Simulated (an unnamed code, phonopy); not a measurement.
Records of electronic-structure calculations.

Sc (P6_3/mmc): a volume series of phonon spectra. It takes space group P6_3/mmc (No. 194, hexagonal). The conventional cell has a = 3.278 Å, b = 3.278 Å, c = 5.080 Å, α = 90.00°, β = 90.00°, γ = 120.00°. Sc has 12 Sc at 3.17 to 3.28 Å nearest. The calculation used DFT PBEsol, scalar-relativistic, plane waves, PAW in the unnamed code and phonopy 4.10.0, with cutoff 420 eV, 15×15×8 k-mesh, Methfessel-Paxton occupations, smearing width 0.2 eV, 3×3×2 q-mesh in one of its runs. The volume expansion coefficient at 300 K is 27.9 1e-6/K, the isothermal bulk modulus at 300 K is 54.79 GPa and the C_P at 300 K is 23.88 J/mol-atom/K. The Grüneisen parameter at 300 K is 0.927. The mean mode Grüneisen parameter at 300 K is 0.908. It took 14 runs, 6.4 min in all on 8 threads of Arm Neoverse V1, shared host (the runs of this entry). Near room temperature Sc expands by 27.9 × 10⁻⁶/K in volume by PBEsol, with C_P = 23.9 J/(mol K) per mole of atoms and B_T = 54.8 GPa. The q-mesh is coarse, and the expansion can converge slowly with it. The fit leaves out the electrons' free energy, which adds to C_P and to the expansion of a metal at high temperature.

[Hosts, paths, dates, database ids (printed as entryN), source tags and the programs' standing remarks are cut or masked in the printed files.]

[A step with changed settings may run another functional than the one named; its input shows which.]
